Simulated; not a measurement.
# The complex V_Zn-H1 in ZnSe (F-43m) at charge −1

Wanted: the geometry of V_Zn-H1 at charge −1 in ZnSe (F-43m), and the states that it brings. We take a cell of 64 host atoms with 1 Zn taken out and 1 H put in.

Program: an electronic-structure code. Level of theory: plane-wave PAW DFT, LDA; relaxation and single points of a defect supercell at fixed charge in a uniform background. Results are calculated unless marked as measured.

### 1. The structure

The cell holds 64 atoms: 31 Zn, 32 Se and 1 H. Its edges and angles: a = 11.133 Å, b = 11.133 Å, c = 11.133 Å, α = 90.0°, β = 90.0°, γ = 90.0°. It derives from ZnSe (space group F-43m). Nearest the centre at fractional (0.500, 0.500, 0.500): H64 at 0.95 Å, Se8 at 2.41 Å, Se46 at 2.41 Å, Se31 at 2.41 Å, Se53 at 2.41 Å, Zn27 at 3.94 Å, Zn19 at 3.94 Å, Zn12 at 3.94 Å. The cell carries charge −1.

As a file:

```xyz
64
Lattice="11.1328 0.0000 0.0000 0.0000 0.0000 -11.1328 0.0000 11.1328 0.0000" Properties=species:S:1:pos:R:3 pbc="T T T"
Zn    0.0000    0.0000    0.0000
Zn    0.0000    2.7832   -2.7832
Zn    2.7832    2.7832    0.0000
Zn    2.7832    0.0000   -2.7832
Se    1.3916    4.1748   -1.3916
Se    1.3916    1.3916   -4.1748
Se    4.1748    1.3916   -1.3916
Se    4.1748    4.1748   -4.1748
Zn    0.0000    5.5664    0.0000
Zn    0.0000    8.3496   -2.7832
Zn    2.7832    8.3496    0.0000
Zn    2.7832    5.5664   -2.7832
Se    1.3916    9.7412   -1.3916
Se    1.3916    6.9580   -4.1748
Se    4.1748    6.9580   -1.3916
Se    4.1748    9.7412   -4.1748
Zn    0.0000    0.0000   -5.5664
Zn    0.0000    2.7832   -8.3496
Zn    2.7832    2.7832   -5.5664
Zn    2.7832    0.0000   -8.3496
Se    1.3916    4.1748   -6.9580
Se    1.3916    1.3916   -9.7412
Se    4.1748    1.3916   -6.9580
Se    4.1748    4.1748   -9.7412
Zn    0.0000    5.5664   -5.5664
Zn    0.0000    8.3496   -8.3496
Zn    2.7832    8.3496   -5.5664
Zn    2.7832    5.5664   -8.3496
Se    1.3916    9.7412   -6.9580
Se    1.3916    6.9580   -9.7412
Se    4.1748    6.9580   -6.9580
Se    4.1748    9.7412   -9.7412
Zn    5.5664    0.0000    0.0000
Zn    5.5664    2.7832   -2.7832
Zn    8.3496    2.7832    0.0000
Zn    8.3496    0.0000   -2.7832
Se    6.9580    4.1748   -1.3916
Se    6.9580    1.3916   -4.1748
Se    9.7412    1.3916   -1.3916
Se    9.7412    4.1748   -4.1748
Zn    5.5664    5.5664    0.0000
Zn    5.5664    8.3496   -2.7832
Zn    8.3496    8.3496    0.0000
Zn    8.3496    5.5664   -2.7832
Se    6.9580    9.7412   -1.3916
Se    6.9580    6.9580   -4.1748
Se    9.7412    6.9580   -1.3916
Se    9.7412    9.7412   -4.1748
Zn    5.5664    0.0000   -5.5664
Zn    5.5664    2.7832   -8.3496
Zn    8.3496    2.7832   -5.5664
Zn    8.3496    0.0000   -8.3496
Se    6.9580    4.1748   -6.9580
Se    6.9580    1.3916   -9.7412
Se    9.7412    1.3916   -6.9580
Se    9.7412    4.1748   -9.7412
Zn    5.5664    8.3496   -8.3496
Zn    8.3496    8.3496   -5.5664
Zn    8.3496    5.5664   -8.3496
Se    6.9580    9.7412   -6.9580
Se    6.9580    6.9580   -9.7412
Se    9.7412    6.9580   -6.9580
Se    9.7412    9.7412   -9.7412
H     5.0191    5.0191   -5.0191
```

The host's dielectric constants go in as inputs: 7.35 for the electrons alone, 9.84 with the ions, computed on the host (DFPT, PBEsol, on the LDA cell), and a cell off the functional's own equilibrium shifts the ionic part.

The cell's shortest repeat is 11.1 Å.

### 2. Relaxing the atoms, LDA

Random displacements of about 0.05 Å break the site symmetry at the start, so that the relaxation can reach a distorted minimum if there is one. Forces are taken at the zone centre alone. The cell holds 1 electron more than the neutral one, with a uniform background that keeps it neutral on the whole.

Input file qm1.relax_smeared/input.yaml:

```yaml
crystal:
  lattice:
    - [5.56637731, 0.0, 0.0]
    - [0.0, 0.0, -5.56637731]
    - [0.0, 5.56637731, 0.0]
  atoms:
    - { symbol: Zn, position: [0.0, 0.0, 0.0] }
    - { symbol: Zn, position: [0.0, 0.5, 0.5] }
    - { symbol: Zn, position: [0.5, 0.0, 0.5] }
    - { symbol: Zn, position: [0.5, 0.5, 0.0] }
    - { symbol: Se, position: [0.25, 0.25, 0.75] }
    - { symbol: Se, position: [0.25, 0.75, 0.25] }
    - { symbol: Se, position: [0.75, 0.25, 0.25] }
    - { symbol: Se, position: [0.75, 0.75, 0.75] }
  supercell: [2, 2, 2]
  defects:
    - { vacancy: 56 }
    - { interstitial: { symbol: H, position: [0.450841, 0.450841, 0.450841] } }
total_charge: -1
basis:
  ecutwfc: 420
  xc_grid: 2
hamiltonian:
  xc: lda
kpoints:
  mp_grid: { grid: [1, 1, 1] }
scf:
  occupations: { method: fermi_dirac, width: 0.01 }
  max_iter: 100
output:
  forces: true
  charged_corrections:
    epsilon: 7.35
    static_epsilon: 9.84
    defect_position: [0.5, 0.5, 0.5]
relax:
  f_tol: 0.01
  max_steps: 80
  random_displacement: { amplitude: 0.05, seed: 9884 }
checkpoint:
  write: "../qm1.relax_smeared.run"
  compress: false
  write_wavefunctions: true
  write_every: 100000
```

Started as:

```
$ dft run input.yaml --threads 4 --pin off --max-ram 14131MiB --backend cpu --events-out ev --progress --plain --runs-dir out
```

Numbers of over 12 decimals in the logs are rounded to 6 here.

The program printed:

```text
[... repeated set-up lines and file paths are left out, and long positions are rounded to six places ...]
Engine: dft, aarch64-unknown-linux-gnu
Pseudopotentials: kind: paw
Pseudopotential: Zn, paw, valence charge 12, recommended cutoff 420 eV (normal), Zn.paw
Pseudopotential: Se, paw, valence charge 16, recommended cutoff 420 eV (normal), Se.paw
Pseudopotential: H, paw, valence charge 1, recommended cutoff 420 eV (normal), H.paw
Functional definition: SPW92
  exchange = slater_x
  correlation = pw_c
Crystal: 64 atoms, lattice volume = 1379.774 Å³
Basis set: ecut = 420 eV, 27081 PW (Γ), exchange–correlation on 150×150×150 points (8 copies of the dense FFT grid, shifted against one another)
Bands: 532, of which v1, the nominal top of the filled ones, is band 443 counted from 1 (442 counted from 0)
Symmetry: 1 space group operations
k-points: 1
Non-local potential: Zn, projectors of the file, l = 0: 2, l = 1: 2, l = 2: 3, l = 3: 1
Non-local potential: Se, projectors of the file, l = 0: 2, l = 1: 2, l = 2: 3, l = 3: 1
Non-local potential: H, projectors of the file, l = 0: 2, l = 1: 1
PAW form: soft (Blöchl's): semilocal exchange-correlation on the pseudo side does not see the compensation charge
PAW frozen core: Zn, regenerated for the run's functional, and the local potential with it (the file was generated under x = pbe(κ = 0.804, μ = 0.219515), c = pbe(β = 0.066725))
PAW frozen core: Se, regenerated for the run's functional, and the local potential with it (the file was generated under x = pbe(κ = 0.804, μ = 0.219515), c = pbe(β = 0.066725))
PAW one-centre angular grid: Zn, 590 points (default); XC on 64 Gauss nodes
PAW one-centre angular grid: Se, 590 points (default); XC on 64 Gauss nodes
PAW one-centre angular grid: H, 110 points (default); XC on 64 Gauss nodes
Initial density: superposition of atomic densities (neutral atoms scaled as one to the charged cell's electrons: chi_scale 0, normalization atom), corrected by the library's trained network
Initial wavefunctions: pseudopotential atomic-orbital guess
Functional: x = slater, c = lda
SCF iter   1: F=—  HF=-272943.451910 eV  |F-HF|=—  |Δ(HF+E_count)|=         —  Δρ=8.78e-3  dr2=5.09e-1  ethr=1.77e-3  ⟨swp⟩=6.0  Hψ=2094  notcnv=0  defer=34
preconditioner: auto → Resta (q_TF=auto, 2.534 Å⁻¹)  ε∞=5.6  [insulator: Δε(μ)=0.992 eV  Ē_g=11.099 eV  σ=0.010 eV  W_gap=1.00  n_scr=388 (ndim 8)  ℏωp=23.8 eV  f_vac=0.103  D(μ)=0.00/eV (n_scr^D=0)  ε∞_Penn≈5.6]
SCF iter   2: F=—  HF=-272943.285887 eV  |F-HF|=—  |Δ(HF+E_count)|=   1.66e-1  Δρ=2.45e-3  dr2=5.01e-2  ethr=5.74e-5  ⟨swp⟩=2.0  Hψ=871  notcnv=0  defer=81
SCF iter   3: F=—  HF=-272943.253488 eV  |F-HF|=—  |Δ(HF+E_count)|=   3.24e-2  Δρ=2.02e-3  dr2=2.88e-2  ethr=5.65e-6  ⟨swp⟩=2.0  Hψ=710  notcnv=0  defer=81
SCF iter   4: F=—  HF=-272943.245963 eV  |F-HF|=—  |Δ(HF+E_count)|=   7.53e-3  Δρ=6.78e-4  dr2=4.67e-3  ethr=3.25e-6  ⟨swp⟩=2.0  Hψ=710  notcnv=0  defer=81
SCF iter   5: F=—  HF=-272943.245239 eV  |F-HF|=—  |Δ(HF+E_count)|=   7.24e-4  Δρ=1.79e-4  dr2=4.42e-4  ethr=5.28e-7  ⟨swp⟩=2.0  Hψ=742  notcnv=0  defer=81
SCF iter   6: F=—  HF=-272943.244316 eV  |F-HF|=—  |Δ(HF+E_count)|=   9.22e-4  Δρ=5.87e-5  dr2=4.87e-5  ethr=4.99e-8  ⟨swp⟩=2.0  Hψ=889  notcnv=0  defer=81
SCF iter   7: F=—  HF=-272943.244315 eV  |F-HF|=—  |Δ(HF+E_count)|=   1.68e-6  Δρ=3.79e-5  dr2=1.66e-5  ethr=5.49e-9  ⟨swp⟩=2.0  Hψ=887  notcnv=0  defer=81
SCF iter   8: F=-272943.244313 eV  HF=-272943.244314 eV  |F-HF|=1.42e-6  |Δ(HF+E_count)|=   5.40e-7  Δρ=1.09e-5  dr2=2.39e-6  ethr=2.82e-10  ⟨swp⟩=4.0  Hψ=2471  notcnv=0
SCF 1 converged in 8 iterations: F = -272943.244313 eV  dr2 = 2.39e-6
  greatest PAW one-centre occupation: 1.000 electrons in one spin orbital (limit 2), on the Se atom at site 7 (counted from 0), in its partial waves of l = 2
relax step   1: F+E_penalty+E_count = -272943.24431271 eV  Δ(F+E_penalty+E_count) = +0.000e0 eV  max|allowed force component| = 7.637e-1 eV/Å  Δτ_max = 0.0000 Å  (8 SCF iters, dr2 threshold 2.50e-6 eV, accepted)
[... the SCF cycles and remarks between the steps are left out from here to the last step ...]
relax step   2: F+E_penalty+E_count = -272944.12468691 eV  Δ(F+E_penalty+E_count) = -8.804e-1 eV  max|allowed force component| = 3.407e-1 eV/Å  Δτ_max = 0.1949 Å  (7 SCF iters, dr2 threshold 3.65e-5 eV, accepted)
relax step   3: F+E_penalty+E_count = -272944.29420537 eV  Δ(F+E_penalty+E_count) = -1.695e-1 eV  max|allowed force component| = 9.479e-2 eV/Å  Δτ_max = 0.0711 Å  (7 SCF iters, dr2 threshold 7.26e-6 eV, accepted)
relax step   4: F+E_penalty+E_count = -272944.30048870 eV  Δ(F+E_penalty+E_count) = -6.283e-3 eV  max|allowed force component| = 5.896e-2 eV/Å  Δτ_max = 0.0354 Å  (6 SCF iters, dr2 threshold 6.95e-7 eV, accepted)
relax step   5: F+E_penalty+E_count = -272944.30173890 eV  Δ(F+E_penalty+E_count) = -1.250e-3 eV  max|allowed force component| = 1.415e-2 eV/Å  Δτ_max = 0.0269 Å  (6 SCF iters, dr2 threshold 2.69e-7 eV, accepted)
SCF iter   1: F=—  HF=-272944.302738 eV  |F-HF|=—  |Δ(HF+E_count)|=         —  Δρ=7.31e-5  dr2=4.27e-5  ethr=4.85e-8  ⟨swp⟩=5.0  Hψ=1320  notcnv=0  defer=81
SCF iter   2: F=—  HF=-272944.301777 eV  |F-HF|=—  |Δ(HF+E_count)|=   9.61e-4  Δρ=3.70e-5  dr2=1.03e-5  ethr=4.82e-9  ⟨swp⟩=2.0  Hψ=1033  notcnv=0  defer=81
SCF iter   3: F=—  HF=-272944.301774 eV  |F-HF|=—  |Δ(HF+E_count)|=   3.07e-6  Δρ=4.73e-6  dr2=2.61e-7  ethr=1.16e-9  ⟨swp⟩=2.0  Hψ=894  notcnv=0  defer=81
SCF iter   4: F=—  HF=-272944.301774 eV  |F-HF|=—  |Δ(HF+E_count)|=   6.23e-8  Δρ=3.62e-6  dr2=1.23e-7  ethr=1.13e-11  ⟨swp⟩=6.0  Hψ=2352  notcnv=0
SCF iter   5: F=-272944.301774 eV  HF=-272944.301774 eV  |F-HF|=1.77e-8  |Δ(HF+E_count)|=   5.61e-8  Δρ=1.07e-6  dr2=1.51e-8  ethr=1.13e-11  ⟨swp⟩=5.0  Hψ=1981  notcnv=0
SCF 6 converged in 5 iterations: F = -272944.301774 eV  dr2 = 1.51e-8
relax step   6: F+E_penalty+E_count = -272944.30177414 eV  Δ(F+E_penalty+E_count) = -3.524e-5 eV  max|allowed force component| = 3.493e-3 eV/Å  Δτ_max = 0.0035 Å  (5 SCF iters, accepted)
NSCF: frozen V_eff on 1 k-points
the band table was solved once a step of the walk had ended and its energy, with any forces and stress, was formed, with the checks that follow a solve (1664 applications of the Hamiltonian). They found nothing against the state; [...]
SCF converged after 5 iterations
Free energy (F): -272944.301774 eV
Harris-Foulkes:  -272944.301774 eV  (|F-HF|=1.77e-8)
Internal energy: -272944.301774 eV  (E = F + TS)
E sigma→0 (E₀):  -272944.301774 eV
Fermi energy:    7.785136 eV
--- Per-component energies (eV) ---
  E_band       = -12166.959243
  E_kinetic    = 7966.956552
  E_local      = -137385.839473  (includes V_loc(G=0)·N_el)
  E_nonlocal   = 263.516834
  E_hartree    = 63671.324922
  E_xc         = -7553.971695
  E_vxc        = -4860.466101  (∫ρ·V_xc dr)
  E_paw        = -112901.603214  (= ΣΔE_a)
  E_vpaw       = -5493.749678  (= ΣTr[D̂ρ^β])
  E_aug_tail   = -0.031313  (compensation charges beyond the density's cutoff)
  E_ewald      = -87123.881362
  E_core_change = 119.226974  (= ΣΔE_core)
  E_smearing   = -0.000000  (= −TS)
  E_closure    = -0.000000  (closes the sum)
  E_deformation_potential = -13.017421  (in the stress; not in F)
  Σ components = -272944.301774   (vs F -272944.301774, Δ=0.00e0)
--- Forces (eV/Å), atoms counted from 1 ---
  atom   1  Zn     0.00008470     0.00010178    -0.00009739
  atom   2  Zn     0.00008400    -0.00014015     0.00012063
  [... 5 atoms left out ...]
  atom   8  Se     0.00349333     0.00328992    -0.00333209
  [... 3 atoms left out ...]
  atom  12  Zn    -0.00050001    -0.00005391     0.00045684
  [... 6 atoms left out ...]
  atom  19  Zn    -0.00058464    -0.00046745     0.00014315
  [... 7 atoms left out ...]
  atom  27  Zn     0.00004192     0.00000208     0.00010729
  [... 3 atoms left out ...]
  atom  31  Se     0.00052373     0.00016909    -0.00018171
  [... 10 atoms left out ...]
  atom  42  Zn    -0.00010610    -0.00003118    -0.00006227
  [... 1 atom left out ...]
  atom  44  Zn    -0.00003411    -0.00012082     0.00002269
  [... 1 atom left out ...]
  atom  46  Se     0.00000081     0.00034543    -0.00054572
  [... 6 atoms left out ...]
  atom  53  Se     0.00017477     0.00067240    -0.00013023
  [... 10 atoms left out ...]
  atom  64  H     -0.00299814    -0.00273485     0.00304852
  max |Σ_I F_I| component: 1.11e-5 eV/Å
--- Charged-cell corrections in eV (Makov–Payne, q = -1.000 e, ε = 9.840) ---
  F (periodic)     = -272944.301774  (uncorrected; the corrections below are reported, never added to it)
  E_corr1          = +0.186479  (monopole, q²α_M/2εL)
  F Makov-Payne    = -272944.115296  (F + E_corr1; no measured alignment; for a localised charge, not one spread in a band: unchecked)
  no potential alignment in this run, which stands beside a crystal: run the host's input off dft write-host-input, and read the two finished runs by dft place-levels (neither reads a slab, a wire or a sheet, whose cell leaves a vacuum)
--- Band table (eV) ---
  k-point 0: bands = ["-40.8156", "-40.7697", "-40.7697", "-40.6866", [... 524 left out ...] "14.1075", "14.1745", "14.1745", "14.3219"]
--- Relaxed structure (6 steps of the walk, 6 accepted, 0 SCFs on fresh bases) ---
  F+E_penalty+E_count = -272944.30177414 eV   max|allowed force component| = 3.493e-3 eV/Å
  atoms:
    - { symbol: Zn, position: [0.000102, 0.000247, 0.000476] }
    - { symbol: Zn, position: [-0.000787, 0.252010, 0.252233] }
    [... 5 atoms left out ...]
    - { symbol: Se, position: [0.366147, 0.366300, 0.366521] }
    [... 3 atoms left out ...]
    - { symbol: Zn, position: [0.246178, 0.246326, 0.508325] }
    [... 6 atoms left out ...]
    - { symbol: Zn, position: [0.246171, 0.508086, 0.246540] }
    [... 7 atoms left out ...]
    - { symbol: Zn, position: [0.255938, 0.508100, 0.747400] }
    [... 3 atoms left out ...]
    - { symbol: Se, position: [0.382808, 0.615482, 0.615712] }
    [... 10 atoms left out ...]
    - { symbol: Zn, position: [0.507955, 0.256088, 0.747395] }
    [... 1 atom left out ...]
    - { symbol: Zn, position: [0.747030, 0.256083, 0.508320] }
    [... 1 atom left out ...]
    - { symbol: Se, position: [0.615345, 0.382952, 0.615706] }
    [... 6 atoms left out ...]
    - { symbol: Se, position: [0.615338, 0.615486, 0.383181] }
    [... 10 atoms left out ...]
    - { symbol: H, position: [0.443956, 0.444121, 0.444283] }
```

It took 99 s on 4 threads of Arm Neoverse V2, shared host; peak memory 2.3 GiB.

Step by step:

| step | energy less that of the first step (eV) | largest force component (eV/Å) |
| --- | --- | --- |
| 1 | 0.0000 | 0.7637 |
| 2 | -0.8804 | 0.3407 |
| 3 | -1.0499 | 0.0948 |
| 4 | -1.0562 | 0.0590 |
| 5 | -1.0574 | 0.0141 |
| 6 | -1.0575 | 0.0035 |

The atoms that moved most (Å, from the sites as typed, ahead of the random displacement, the mean shift of all atoms taken out):

```csv
atom,dx,dy,dz,length
Se31,0.089,-0.106,0.106,0.174
Se53,-0.106,0.089,0.106,0.174
Se46,-0.106,-0.106,-0.089,0.174
Se8,-0.097,-0.097,0.097,0.168
H64,-0.075,-0.075,0.075,0.130
Zn42,0.090,-0.031,-0.068,0.117
Zn50,0.090,0.068,0.031,0.117
Zn51,-0.031,0.068,-0.090,0.117
```

The largest force component ends at 0.0035 eV/Å, within the tolerance of 0.01 eV/Å. The energy fell by 1.06 eV, counted from the randomly displaced start.

Neighbours of the ideal centre at the end:

```
atom  distance (Å)
 H64         1.078
Se53         2.235
Se46         2.237
Se31         2.239
 Se8         2.578
Zn59         3.835
Zn58         3.837
Zn57         3.838
Zn51         3.864
Zn50         3.865
Zn44         3.866
Zn28         3.868
Zn42         3.869
Zn27         3.870
```

Neighbours of the added atoms: H64: Se8 1.50, Se53 2.78, Se31 2.78 Å.

[end of part 1 of 2]

[Logs are printed without paths, hosts, clocks, repeated set-up lines and the standing remarks that a program may print on its own settings, such as how far it seeks lower states.]

[Hosts, paths, dates, database ids (printed as entryN), source tags and the programs' standing remarks are cut or masked in the printed files.]

[A defect's name tells the site on which it was built; relaxed atoms can leave that site.]

[For some hosts the program warned that the k-mesh of the response run may be too coarse for force constants and the static dielectric constant; such warnings are not shown here.]
